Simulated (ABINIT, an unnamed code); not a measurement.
An input for ABINIT 10.8.3.22 (patched build) (LiHF2 (R-3m)):

```
acell 3*1.0 Angstrom
rprim 
  1.466983587415 0.846963369091 4.366688724100
  -1.466983587415 0.846963369091 4.366688724100
  0.000000000000 -1.693926738182 4.366688724100
ntypat 3
znucl 3 1 9
natom 4
typat 1 2 3 3
xred 
  0.000000000000 0.000000000000 0.000000000000
  0.500000000000 0.500000000000 0.500000000000
  0.413301880000 0.413301880000 0.413301880000
  0.586698120000 0.586698120000 0.586698120000
pp_dirpath "pseudos"
pseudos "Li.upf, H.upf, F.upf"
ecut 36
ngkpt 4 4 4
nshiftk 1
shiftk 0 0 0
kptopt 1
chksymbreak 0
istwfk *1
occopt 1
irdwfk 1
optdriver 99
bs_calctype 1
mbpt_sciss 5.065 eV
bs_loband 4
nband 11
bs_exchange_term 1
bs_coulomb_term 21
bs_coupling 0
bs_algorithm 2
bs_freq_mesh 0 19 0.1 eV
zcut 0.15 eV
ecuteps 3.6
ecutwfn 18
inclvkb 2
mdf_epsinf 1.96
irdden 1
bs_haydock_niter 300
bs_haydock_tol -0.02 0
indata_prefix "in"
outdata_prefix "out"
tmpdata_prefix "tmp"
```

```sh
abinit run.abi > log
```

How long will it take on 1 MPI rank of Arm Neoverse N1, shared host, and how much memory?

It took 2 min; on shared hardware allow 61 s to 4 min. Peak host memory was 0.14 GiB.

The kernel grows as the square of the matrix size, and full diagonalisation as its cube.

[Paths, hosts, dates, memory and timing lines, banners, echoed tables and standing remarks are left out of the program output.]

[Logs are printed without paths, hosts, clocks, repeated set-up lines and the standing remarks that a program may print on its own settings, such as how far it seeks lower states.]

[Runs of the session that timed out or met a known fault of the program may be left out.]

[Hosts, paths, dates, database ids (printed as entryN), source tags and the programs' standing remarks are cut or masked in the printed files.]

[G0W0 gaps are taken among the corrected bands and points alone; a level outside them can change the order at an edge.]

[Where the unnamed code stands beside ABINIT at settings called matched, ABINIT's density can come from a denser mesh and the files from another edition; pairs whose starting gaps differed by over 0.03 eV were left out, so agreement reads better than it is.]
